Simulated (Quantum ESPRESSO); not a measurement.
## Bands by layer and vacuum level of bilayer GeS2

How far below the vacuum do the levels of bilayer GeS2 lie, and where along the normal do they sit?

Main program and level: Quantum ESPRESSO 7.5; DFT, PBEsol, plane waves, ultrasoft GBRV pseudopotentials, scalar-relativistic.

Report form: the programs' logs are mostly left out.

### Step 1. The starting structure

It takes space group P4_2/nmc (No. 137, tetragonal). Conventional cell: a = 3.487 Å, b = 3.487 Å, c = 11.380 Å, α = 90.00°, β = 90.00°, γ = 90.00°. Ge has 4 S at 2.24 Å nearest. Nearest to S lie 2 Ge at 2.24 Å. Farther neighbours and most contacts between anions are not listed.

Structure file:

```cif
data_structure
_symmetry_space_group_name_H-M 'P 1'
_symmetry_Int_Tables_number 1
_cell_length_a 3.4873
_cell_length_b 3.4873
_cell_length_c 11.3804
_cell_angle_alpha 90.000
_cell_angle_beta 90.000
_cell_angle_gamma 90.000
_cell_volume 138.40
loop_
_atom_site_label
_atom_site_type_symbol
_atom_site_fract_x
_atom_site_fract_y
_atom_site_fract_z
_atom_site_occupancy
Ge1 Ge 0.50000 0.50000 0.00000 1
Ge2 Ge 0.00000 0.00000 0.50000 1
S3 S 0.50000 0.00000 0.12346 1
S4 S 0.50000 0.00000 0.62346 1
S5 S 0.00000 0.50000 0.37654 1
S6 S 0.00000 0.50000 0.87654 1
```

### Step 2. The crystal that the slab is cut from

The crystal itself, as given and without relaxation, is the reference for what the surface changes.

scf.in reads:

```
&control
  calculation = 'scf'
  prefix = 'pes'
  outdir = './tmp'
  pseudo_dir = './pp'
  tprnfor = .true.
  tstress = .true.
/
&system
  ibrav = 0
  nat = 6
  ntyp = 2
  ecutwfc = 40.0
  ecutrho = 200.0
  occupations = 'smearing'
  nbnd = 30
  smearing = 'fd'
  degauss = 0.00147
/
&electrons
  conv_thr = 6e-09
  mixing_beta = 0.5
  electron_maxstep = 120
/
ATOMIC_SPECIES
Ge 72.6300 ge_pbesol_v1.4.uspp.F.UPF
S 32.0600 s_pbesol_v1.4.uspp.F.UPF
CELL_PARAMETERS angstrom
 3.487349550 0.000000000 0.000000000
 0.000000000 3.487349550 0.000000000
 0.000000000 0.000000000 11.380426210
ATOMIC_POSITIONS crystal
Ge 0.500000000 0.500000000 0.000000000
Ge 0.000000000 0.000000000 0.500000000
S 0.500000000 0.000000000 0.123456340
S 0.500000000 0.000000000 0.623456340
S 0.000000000 0.500000000 0.376543660
S 0.000000000 0.500000000 0.876543660
K_POINTS automatic
8 8 2 0 0 0
```

Started as:

```sh
$ OMP_NUM_THREADS=1 mpirun -n 8 pw.x -nk 8 -in scf.in > scf.out
```

Elapsed: 23 s, on 8 MPI ranks of Arm Neoverse N1, shared host; 3.1 min of CPU time.

This step gave:

* free energy: -7109.7058 eV
* Fermi energy: 5.572 eV
* pressure: -0.159 GPa
* gap on the k-mesh: 1.039 eV

At this level the gap is 1.04 eV on the k-mesh of the self-consistent run, which can miss the band edges.

### Step 3. Relaxation

System of this step: GeS2. The cell holds 6 atoms: 4 S and 2 Ge. Cell: a = 3.487 Å, b = 3.487 Å, c = 23.500 Å, α = 90.0°, β = 90.0°, γ = 90.0°. It derives from GeS2. How the cell was made: sheets cut from a layered crystal; 2 sheets. Regions: L1, 1 atom (1 S); L2, 1 atom (1 Ge); L3, 1 atom (1 S); rest, 3 atoms (2 S and 1 Ge). Vacuum lies along c.

The cut or typed positions aren't at rest, and spectra shift with geometry, so the relaxation comes first. A dispersion term is on, which sets the spacing of the sheets.

relax.in reads:

```
&control
  calculation = 'relax'
  prefix = 'pes'
  outdir = './tmp'
  pseudo_dir = './pp'
  tprnfor = .true.
  nstep = 45
  forc_conv_thr = 0.00117
/
&system
  ibrav = 0
  nat = 6
  ntyp = 2
  ecutwfc = 40.0
  ecutrho = 200.0
  occupations = 'smearing'
  nbnd = 34
  smearing = 'fd'
  degauss = 0.00147
  vdw_corr = 'dft-d3'
  dftd3_version = 4
/
&electrons
  conv_thr = 6e-09
  mixing_beta = 0.3
  electron_maxstep = 120
  mixing_mode = 'local-TF'
/
&ions
/
ATOMIC_SPECIES
S 32.0600 s_pbesol_v1.4.uspp.F.UPF
Ge 72.6300 ge_pbesol_v1.4.uspp.F.UPF
CELL_PARAMETERS angstrom
 3.487349550 0.000000000 0.000000000
 0.000000000 3.487349550 0.000000000
 0.000000000 0.000000000 23.500184640
ATOMIC_POSITIONS crystal
S 0.500000000 0.000000000 0.680853571
Ge 0.500000000 0.500000000 0.621067413
S 0.000000000 0.500000000 0.561281254
S 0.500000000 0.000000000 0.438718746
Ge 0.000000000 0.000000000 0.378932587
S 0.000000000 0.500000000 0.319146429
K_POINTS automatic
6 6 1 0 0 0
```

Started as:

```sh
$ OMP_NUM_THREADS=1 mpirun -n 8 pw.x -nk 4 -in relax.in > relax.out
```

The job ended after 7.9 min (8 MPI ranks; 63 min of CPU time).

Relaxation path:

| step | energy less that of the first step (eV) | largest force (eV/Å) |
| --- | --- | --- |
| 1 | 0.0000 | 0.1586 |
| 2 | -0.0011 | 0.1237 |
| 3 | -0.0019 | 0.0878 |
| 4 | -0.0029 | 0.0475 |
| 5 | -0.0036 | 0.0899 |
| 6 | -0.0043 | 0.1153 |
| 7 | -0.0052 | 0.1343 |
| 8 | -0.0068 | 0.1557 |
| 9 | -0.0093 | 0.1811 |
| 10 | -0.0132 | 0.2109 |
| 11 | -0.0187 | 0.2417 |
| 12 | -0.0261 | 0.2715 |
| 13 | -0.0344 | 0.2933 |
| 14 | -0.0392 | 0.2571 |
| 15 | -0.0472 | 0.1174 |
| 16 | -0.0490 | 0.0094 |
| 17 | -0.0491 | 0.0006 |

The atoms that moved most (Å):

| atom | dx | dy | dz | length |
| --- | --- | --- | --- | --- |
| S4 | 0.000 | 0.000 | 0.277 | 0.277 |
| S3 | 0.000 | 0.000 | -0.277 | 0.277 |
| Ge2 | 0.000 | 0.000 | -0.272 | 0.272 |
| Ge5 | 0.000 | 0.000 | 0.272 | 0.272 |
| S6 | 0.000 | 0.000 | 0.268 | 0.268 |
| S1 | 0.000 | 0.000 | -0.268 | 0.268 |

The relaxed structure:

```cif
data_structure
_symmetry_space_group_name_H-M 'P 1'
_symmetry_Int_Tables_number 1
_cell_length_a 3.4873
_cell_length_b 3.4873
_cell_length_c 23.5002
_cell_angle_alpha 90.000
_cell_angle_beta 90.000
_cell_angle_gamma 90.000
_cell_volume 285.80
loop_
_atom_site_label
_atom_site_type_symbol
_atom_site_fract_x
_atom_site_fract_y
_atom_site_fract_z
_atom_site_occupancy
S1 S 0.50000 0.00000 0.66947 1
Ge2 Ge 0.50000 0.50000 0.60951 1
S3 S 0.00000 0.50000 0.54950 1
S4 S 0.50000 0.00000 0.45050 1
Ge5 Ge 0.00000 0.00000 0.39049 1
S6 S 0.00000 0.50000 0.33053 1
```

A gap read on the k-mesh alone can miss the band edges.

This step gave:

```
free energy       : -7110.7471 eV
Fermi energy      : 0.2582 eV
gap on the k-mesh : 1.206 eV
```

The relaxation ends 8.2 meV an atom lower, with a largest force of 5.9e-4 eV/Å.

### Step 4. Self-consistent run

The self-consistent run comes first.

scf.in reads:

```
&control
  calculation = 'scf'
  prefix = 'pes'
  outdir = './tmp'
  pseudo_dir = './pp'
  tprnfor = .true.
/
&system
  ibrav = 0
  nat = 6
  ntyp = 2
  ecutwfc = 40.0
  ecutrho = 200.0
  occupations = 'smearing'
  nbnd = 35
  smearing = 'fd'
  degauss = 0.00147
/
&electrons
  conv_thr = 6e-09
  mixing_beta = 0.3
  electron_maxstep = 120
  mixing_mode = 'local-TF'
/
ATOMIC_SPECIES
S 32.0600 s_pbesol_v1.4.uspp.F.UPF
Ge 72.6300 ge_pbesol_v1.4.uspp.F.UPF
CELL_PARAMETERS angstrom
 3.487349770 0.000000000 0.000000000
 0.000000000 3.487349770 0.000000000
 0.000000000 0.000000000 23.500186470
ATOMIC_POSITIONS crystal
S 0.500000000 0.000000000 0.669466360
Ge 0.500000000 0.500000000 0.609509020
S 0.000000000 0.500000000 0.549498480
S 0.500000000 0.000000000 0.450501520
Ge 0.000000000 0.000000000 0.390490980
S 0.000000000 0.500000000 0.330533640
K_POINTS automatic
8 8 1 0 0 0
```

Started as:

```sh
$ OMP_NUM_THREADS=1 mpirun -n 8 pw.x -nk 8 -in scf.in > scf.out
```

It took 74 s on 8 MPI ranks.

Numbers from this step:

```yaml
free_energy: -7109.6478 eV
fermi_energy: 0.1215 eV
gap_on_the_k_mesh: 1.208 eV
```

### Step 5. Planar potential and vacuum level

pp.x writes the bare plus Hartree potential and average.x takes its planar mean, whose flat part in the vacuum is the vacuum level.

pp.in reads:

```
&inputpp
  prefix = 'pes'
  outdir = './tmp'
  filplot = 'v.dat'
  plot_num = 11
/
```

average.in reads:

```
1
v.dat
1.0
400
3
3.779
```

Started as:

```sh
$ OMP_NUM_THREADS=1 pp.x -in pp.in > pp.out
$ OMP_NUM_THREADS=1 average.x < average.in > average.out
```

Wall time 2.9 s (1 MPI rank).

This step gave:

```
ionisation potential, upper face                                    : 5.669 eV
upper vacuum level less the lowest empty level (Kohn–Sham affinity) : 4.461 eV
ionisation potential, lower face                                    : 5.669 eV
```

The planar mean, electrostatic potential oscillates, so the rows of the table below give means over windows of 1 Å about each position, cut where the curve ends. Its maxima inside the range that stand out by 2 % of the span (Å: eV): 8.5: -3.69, 9.9: -3.71, 11.8: 3.91, 13.6: -3.71, 15.0: -3.69. Its minima: 7.8: -8.38, 9.2: -6.44, 10.6: -8.41, 12.9: -8.41, 14.3: -6.44, 15.7: -8.38.

From the valence-band maximum. Table of planar mean, electrostatic potential by z; means over each step:

| z (Å) | planar mean, electrostatic potential (eV) |
| --- | --- |
| 0 | 5.67 |
| 1 | 5.67 |
| 2 | 5.67 |
| 3 | 5.67 |
| 4 | 5.67 |
| 5 | 5.66 |
| 6 | 5.48 |
| 7 | 1.37 |
| 8 | -6.35 |
| 9 | -5.71 |
| 10 | -5.39 |
| 11 | -3.02 |
| 12 | 2.20 |
| 13 | -6.51 |
| 14 | -5.38 |
| 15 | -5.08 |
| 16 | -4.50 |
| 17 | 4.71 |
| 18 | 5.63 |
| 19 | 5.67 |
| 20 | 5.67 |
| 21 | 5.67 |
| 22 | 5.67 |
| 23 | 5.67 |

### Step 6. Projected DOS and spectra

projwfc.x splits the states by atom and shell, which the spectra need, since each shell has its own cross section.

projwfc.in reads:

```
&projwfc
  prefix = 'pes'
  outdir = './tmp'
  filpdos = 'pes'
  ngauss = 0
  degauss = 0.00882
  DeltaE = 0.05
  Emin = -29.88
  Emax = 12.12
/
```

Started as:

```sh
$ OMP_NUM_THREADS=1 mpirun -n 8 projwfc.x -in projwfc.in > projwfc.out
```

Run time: 1.7 s. Hardware: 8 MPI ranks.

This step gave:

- zero of energy: valence-band maximum
- gap from the DOS mesh: 1.208 eV
- share of occupied states in no projected shell: 0.0054 of the occupied states in the window

The DOS has structure finer than the step of the table below, so its rows give means over 1 eV, whole bins alone (the curve runs from -25.4 to 5.27 eV). Peaks (eV: height): total -25.0: 81.9; S 3p -3.7: 5.04, -3.1: 4.68, -1.9: 5.56, -0.4: 4.6; S 3s -13.7: 1.75, -12.4: 7.18; Ge 4p -12.4: 1.92, 3.8: 1.78, 4.3: 3.01, 4.9: 2.96; Ge 4s -13.7: 0.753, -9.1: 0.575, -8.1: 1.08, 2.3: 1.58.

DOS against E, zero at the valence-band maximum; means over each step; values in states/eV/cell:

| E (eV) | total | S 3p | S 3s | Ge 4p | Ge 4s | Ge 3d |
| --- | --- | --- | --- | --- | --- | --- |
| -16 | 0 | 0 | 0 | 0 | 0 | 0 |
| -15 | 0.511 | 0.0298 | 0.290 | 0.0214 | 0.167 | 9.9e-5 |
| -14 | 2.02 | 0.134 | 1.16 | 0.182 | 0.535 | 0.00175 |
| -13 | 2.62 | 0.0845 | 1.82 | 0.475 | 0.229 | 0.00541 |
| -12 | 2.84 | 0.0344 | 2.21 | 0.559 | 0.0166 | 0.00752 |
| -11 | 0 | 0 | 0 | 0 | 0 | 0 |
| -10 | 0.0369 | 0.0143 | 0 | 0 | 0.0223 | 0 |
| -9 | 0.735 | 0.261 | 0.0942 | 0.0295 | 0.344 | 4.7e-4 |
| -8 | 1.73 | 0.623 | 0.317 | 0.185 | 0.585 | 7.7e-4 |
| -7 | 1.18 | 0.446 | 0.301 | 0.0605 | 0.361 | 5.2e-4 |
| -6 | 0.366 | 0.148 | 0.108 | 0.0219 | 0.0844 | 1.2e-4 |
| -5 | 2.68 | 1.65 | 0.115 | 0.855 | 0.0265 | 0.00102 |
| -4 | 4.24 | 2.82 | 0.262 | 1.06 | 0.0391 | 0.00249 |
| -3 | 4.60 | 3.56 | 0.183 | 0.774 | 0.0260 | 0.00345 |
| -2 | 3.79 | 3.49 | 0.0845 | 0.142 | 0.0159 | 0.00233 |
| -1 | 3.14 | 3.02 | 0.0321 | 0.0436 | 0.00388 | 0.00153 |
| 0 | 1.51 | 1.47 | 0.00257 | 0.0197 | 3.7e-4 | 6.6e-4 |
| 1 | 0.215 | 0.0810 | 0.0255 | 0.0290 | 0.0670 | 0 |
| 2 | 2.92 | 1.39 | 0.148 | 0.311 | 0.862 | 5.9e-4 |
| 3 | 1.96 | 0.747 | 0.136 | 0.527 | 0.333 | 4.4e-4 |
| 4 | 4.10 | 1.25 | 0.185 | 1.86 | 0.0851 | 9.1e-4 |

Simulated valence spectra by photon energy, shown to 13 eV, since a deeper line would dwarf them at some energies; the 100 % can be that line's tail at the edge; this run's widths, added to any smearing of the DOS itself: Gaussian 0.2 eV, Lorentzian 0.05 eV plus 0.03 an eV of depth. The intensity by binding energy, zero at the valence-band maximum; values in % of the maximum within 13 eV:

| binding energy (eV) | 21.2 eV | 100 eV | 1486.7 eV | 2984.3 eV | 5950 eV |
| --- | --- | --- | --- | --- | --- |
| -1 | 0.813 | 1.00 | 0.452 | 0.281 | 0.210 |
| 0 | 28.0 | 27.8 | 6.86 | 3.35 | 1.67 |
| 1 | 63.8 | 62.2 | 16.5 | 8.60 | 4.76 |
| 2 | 87.4 | 86.8 | 24.3 | 13.8 | 8.66 |
| 3 | 98.5 | 99.3 | 33.1 | 21.6 | 15.4 |
| 4 | 67.9 | 59.1 | 29.0 | 21.0 | 16.2 |
| 5 | 45.0 | 34.5 | 20.1 | 14.7 | 11.4 |
| 6 | 5.94 | 9.29 | 7.79 | 7.71 | 8.29 |
| 7 | 10.2 | 18.3 | 18.0 | 18.9 | 21.4 |
| 8 | 15.9 | 25.1 | 25.7 | 27.5 | 31.8 |
| 9 | 5.78 | 10.3 | 11.2 | 12.4 | 14.8 |
| 10 | 0.802 | 2.84 | 3.05 | 2.96 | 3.15 |
| 11 | 0.321 | 4.33 | 4.92 | 4.72 | 4.73 |
| 12 | - | 38.4 | 45.1 | 44.9 | 44.8 |

Maxima picked by a test of local sharpness, so broad peaks and shoulders can be missing; peaks within 0.45 eV of a curve's cut are left out. Valence peaks, by row, the first 40 of 47 rows:

| photon energy (eV) | binding energy (eV) | height (% of the maximum within 13 eV) | main shell | its share (%) |
| --- | --- | --- | --- | --- |
| 21.2 | 8.159 | 17.37 | S 3p | 85.49 |
| 21.2 | 7.159 | 10.34 | S 3p | 89.21 |
| 21.2 | 4.809 | 49.31 | S 3p | 76.59 |
| 21.2 | 3.709 | 91.41 | S 3p | 82.36 |
| 21.2 | 3.009 | 99.06 | S 3p | 88.78 |
| 21.2 | 1.859 | 100 | S 3p | 97.41 |
| 21.2 | 1.109 | 66.69 | S 3p | 98.83 |
| 21.2 | 0.4586 | 83.8 | S 3p | 99.07 |
| 100 | 13.56 | 33.54 | S 3s | 81.98 |
| 100 | 12.41 | 82.56 | S 3s | 95.24 |
| 100 | 8.159 | 27.5 | S 3p | 52.13 |
| 100 | 6.909 | 18.36 | S 3p | 48.05 |
| 100 | 4.759 | 41.91 | S 3p | 85.85 |
| 100 | 3.709 | 78.57 | S 3p | 90.07 |
| 100 | 3.009 | 100 | S 3p | 92.25 |
| 100 | 1.859 | 98.49 | S 3p | 97.61 |
| 100 | 1.109 | 65.17 | S 3p | 98.3 |
| 100 | 0.4586 | 84.95 | S 3p | 99.15 |
| 1487 | 13.61 | 43.95 | S 3s | 73.69 |
| 1487 | 12.41 | 100 | S 3s | 89.85 |
| 1487 | 8.159 | 28.35 | Ge 4s | 46.36 |
| 1487 | 7.109 | 18.13 | S 3s | 43.08 |
| 1487 | 4.809 | 22.02 | S 3p | 40.56 |
| 1487 | 3.709 | 37 | S 3p | 48.38 |
| 1487 | 3.109 | 33.98 | S 3p | 55.46 |
| 1487 | 1.859 | 27.8 | S 3p | 80.62 |
| 1487 | 1.109 | 17.35 | S 3p | 88.34 |
| 1487 | 0.5086 | 20 | S 3p | 93.4 |
| 2984 | 13.66 | 46.29 | S 3s | 70.86 |
| 2984 | 12.41 | 100 | S 3s | 91.21 |
| 2984 | 8.159 | 30.52 | Ge 4s | 57.28 |
| 2984 | 7.159 | 19.14 | Ge 4s | 49.86 |
| 2984 | 4.809 | 16.28 | Ge 4p | 38.34 |
| 2984 | 3.759 | 26.3 | Ge 4p | 33.07 |
| 2984 | 3.109 | 22.71 | S 3p | 38.43 |
| 2984 | 1.859 | 15.72 | S 3p | 66.55 |
| 2984 | 1.159 | 9.078 | S 3p | 78.56 |
| 2984 | 0.5086 | 9.838 | S 3p | 88.27 |
| 5950 | 13.66 | 49.99 | S 3s | 66.54 |
| 5950 | 12.41 | 100 | S 3s | 92.34 |

The intensity has structure finer than the step of the table below, so its rows give means over 2 eV, whole bins alone (the curve runs from -25.4 to 1.47 eV). Peaks (eV: height): S K-beta -1.8: 100.0; S K-beta, E along x -0.6: 106; S K-beta, E along y -1.3: 107; S K-beta, E along z -3.0: 128; S L2,3 -12.4: 100.0.

Shapes are the site's partial DOS without matrix elements, which overweights lines from ligand s bands. Table of intensity by emission energy less the core level's binding energy, zero at the valence-band maximum; means over each step; 7 of 10 lines; values in % of the unpolarised maximum:

| emission energy less the core level's binding energy (eV) | S K-beta | S K-beta, E along x | S K-beta, E along y | S K-beta, E along z | S L2,3 | Ge K-beta valence | Ge K-beta valence, E along x |
| --- | --- | --- | --- | --- | --- | --- | --- |
| -24 | 0.234 | 0.227 | 0.226 | 0.249 | 0.206 | 1.12 | 1.09 |
| -22 | 0.201 | 0.197 | 0.196 | 0.210 | 0.183 | 1.50 | 1.46 |
| -20 | 0.255 | 0.247 | 0.246 | 0.270 | 0.299 | 2.25 | 2.19 |
| -18 | 0.366 | 0.345 | 0.344 | 0.408 | 0.625 | 3.94 | 3.86 |
| -16 | 0.799 | 0.646 | 0.643 | 1.11 | 3.24 | 9.54 | 9.64 |
| -14 | 2.88 | 2.29 | 2.27 | 4.09 | 33.5 | 30.3 | 29.2 |
| -12 | 2.15 | 1.94 | 1.90 | 2.63 | 50.4 | 40.8 | 36.0 |
| -10 | 4.07 | 5.01 | 4.89 | 2.32 | 2.87 | 18.6 | 15.4 |
| -8 | 14.6 | 16.9 | 16.4 | 10.4 | 8.88 | 24.2 | 18.3 |
| -6 | 21.9 | 21.0 | 20.6 | 24.1 | 5.30 | 49.2 | 46.1 |
| -4 | 73.2 | 61.8 | 67.6 | 90.3 | 7.42 | 93.7 | 104 |
| -2 | 94.4 | 93.4 | 91.3 | 98.7 | 3.33 | 50.6 | 61.1 |
| 0 | 45.7 | 61.4 | 57.5 | 18.3 | 0.407 | 15.1 | 18.4 |

Window up to 5.3 eV. Shell moments, by row:

| element | shell | occupied states an atom | centre of occupied part (eV) | rms width of occupied part (eV) | centre up to the window's top (eV) | rms width up to the window's top (eV) |
| --- | --- | --- | --- | --- | --- | --- |
| S | 3s | 1.75 | -11.43 | 3.289 | -10.14 | 5.249 |
| S | 3p | 4.451 | -3.123 | 2.485 | -1.831 | 3.458 |
| Ge | 3d | 9.996 | -25.04 | 0.6607 | -25.03 | 0.7324 |
| Ge | 4s | 1.228 | -10.03 | 3.286 | -5.551 | 6.54 |
| Ge | 4p | 2.214 | -6.607 | 4.087 | -1.206 | 6.127 |

Shapes are the site's partial DOS without matrix elements, which overweights lines from ligand s bands. Emission peaks, by row:

| line | energy (eV) | height (%) |
| --- | --- | --- |
| S K-beta | -8.109 | 16.59 |
| S K-beta | -2.909 | 97.35 |
| S K-beta | -1.809 | 100 |
| S K-beta, E along x | -8.159 | 20.34 |
| S K-beta, E along x | -2.759 | 88.06 |
| S K-beta, E along x | -1.759 | 99.42 |
| S K-beta, E along x | -0.6086 | 105.8 |
| S K-beta, E along y | -8.159 | 19.8 |
| S K-beta, E along y | -3.559 | 80.7 |
| S K-beta, E along y | -1.359 | 106.6 |
| S K-beta, E along z | -6.609 | 19.82 |
| S K-beta, E along z | -3.009 | 128.7 |
| S L2,3 | -12.46 | 100 |
| S L2,3 | -8.159 | 11.33 |
| S L2,3 | -7.009 | 9.882 |
| S L2,3 | -3.909 | 8.949 |
| Ge K-beta valence | -12.56 | 49.92 |
| Ge K-beta valence | -3.859 | 100 |
| Ge K-beta valence, E along x | -12.61 | 44.08 |
| Ge K-beta valence, E along x | -3.759 | 114.4 |
| Ge K-beta valence, E along y | -12.51 | 45.17 |
| Ge K-beta valence, E along y | -3.709 | 118.2 |
| Ge K-beta valence, E along z | -12.56 | 60.57 |
| Ge K-beta valence, E along z | -7.909 | 38.23 |
| Ge K-beta valence, E along z | -4.859 | 80.7 |
| Ge L3-N1 | -13.91 | 74.8 |
| Ge L3-N1 | -8.209 | 100 |

The spectra weight each projected shell by its atomic cross section (Dirac–Hartree–Slater) and angular factor, for linear light with the analyser at 10° from the polarisation. Broadening, on top of any smearing of the DOS itself: a Gaussian of 0.2 eV and a Lorentzian of 0.05 eV plus 0.03 times the binding energy (full widths). Each atom is damped by exp[−depth/(λ cos θ)], θ = 75° from the normal, λ from the universal curve. Curves are cut 10 eV under the photon energy, above any shell that the free atom's threshold puts out of reach, or at the lower edge of the window: 11.2 eV at 21.2 eV, 25.5 eV at 100 eV, 25.5 eV at 1486.7 eV, 25.5 eV at 2984.3 eV and 25.5 eV at 5950 eV. Dipole terms alone, which is rough above 3 keV; no background, satellites or final-state effects.

How the area divides among the shells (%):

| shell | 21.2 eV | 100 eV | 1486.7 eV | 2984.3 eV | 5950 eV |
| --- | --- | --- | --- | --- | --- |
| S 3s | 0.0 | 13.5 | 21.3 | 36.7 | 49.9 |
| S 3p | 90.2 | 31.4 | 10.0 | 7.9 | 4.8 |
| Ge 3d | 0.0 | 53.4 | 59.1 | 37.0 | 17.1 |
| Ge 4s | 0.0 | 1.2 | 5.5 | 12.4 | 22.3 |
| Ge 4p | 9.8 | 0.4 | 4.1 | 5.9 | 5.9 |

Cross sections used, in Mb an electron:

| shell | 21.2 eV | 100 eV | 1486.7 eV | 2984.3 eV | 5950 eV |
| --- | --- | --- | --- | --- | --- |
| S 3s | - | 0.12 | 9.8e-4 | 2.0e-4 | 3.4e-5 |
| S 3p | 1.1 | 0.13 | 2.5e-4 | 2.7e-5 | 2.5e-6 |
| Ge 3d | - | 0.77 | 0.0019 | 1.6e-4 | 1.0e-5 |
| Ge 4s | 0.0022 | 0.047 | 7.4e-4 | 1.9e-4 | 4.3e-5 |
| Ge 4p | 0.73 | 0.016 | 3.6e-4 | 6.3e-5 | 8.9e-6 |

(Continued in part 2 of 2.)

[Logs are printed without paths, hosts, clocks, repeated set-up lines and the standing remarks that a program may print on its own settings, such as how far it seeks lower states.]

[Hosts, paths, dates, database ids (printed as entryN), source tags and the programs' standing remarks are cut or masked in the printed files.]

[Maps of the electrostatic potential energy from the unnamed code leave out the sawtooth potential of an applied field or a dipole correction, so their vacuum need not be flat; work functions include it.]
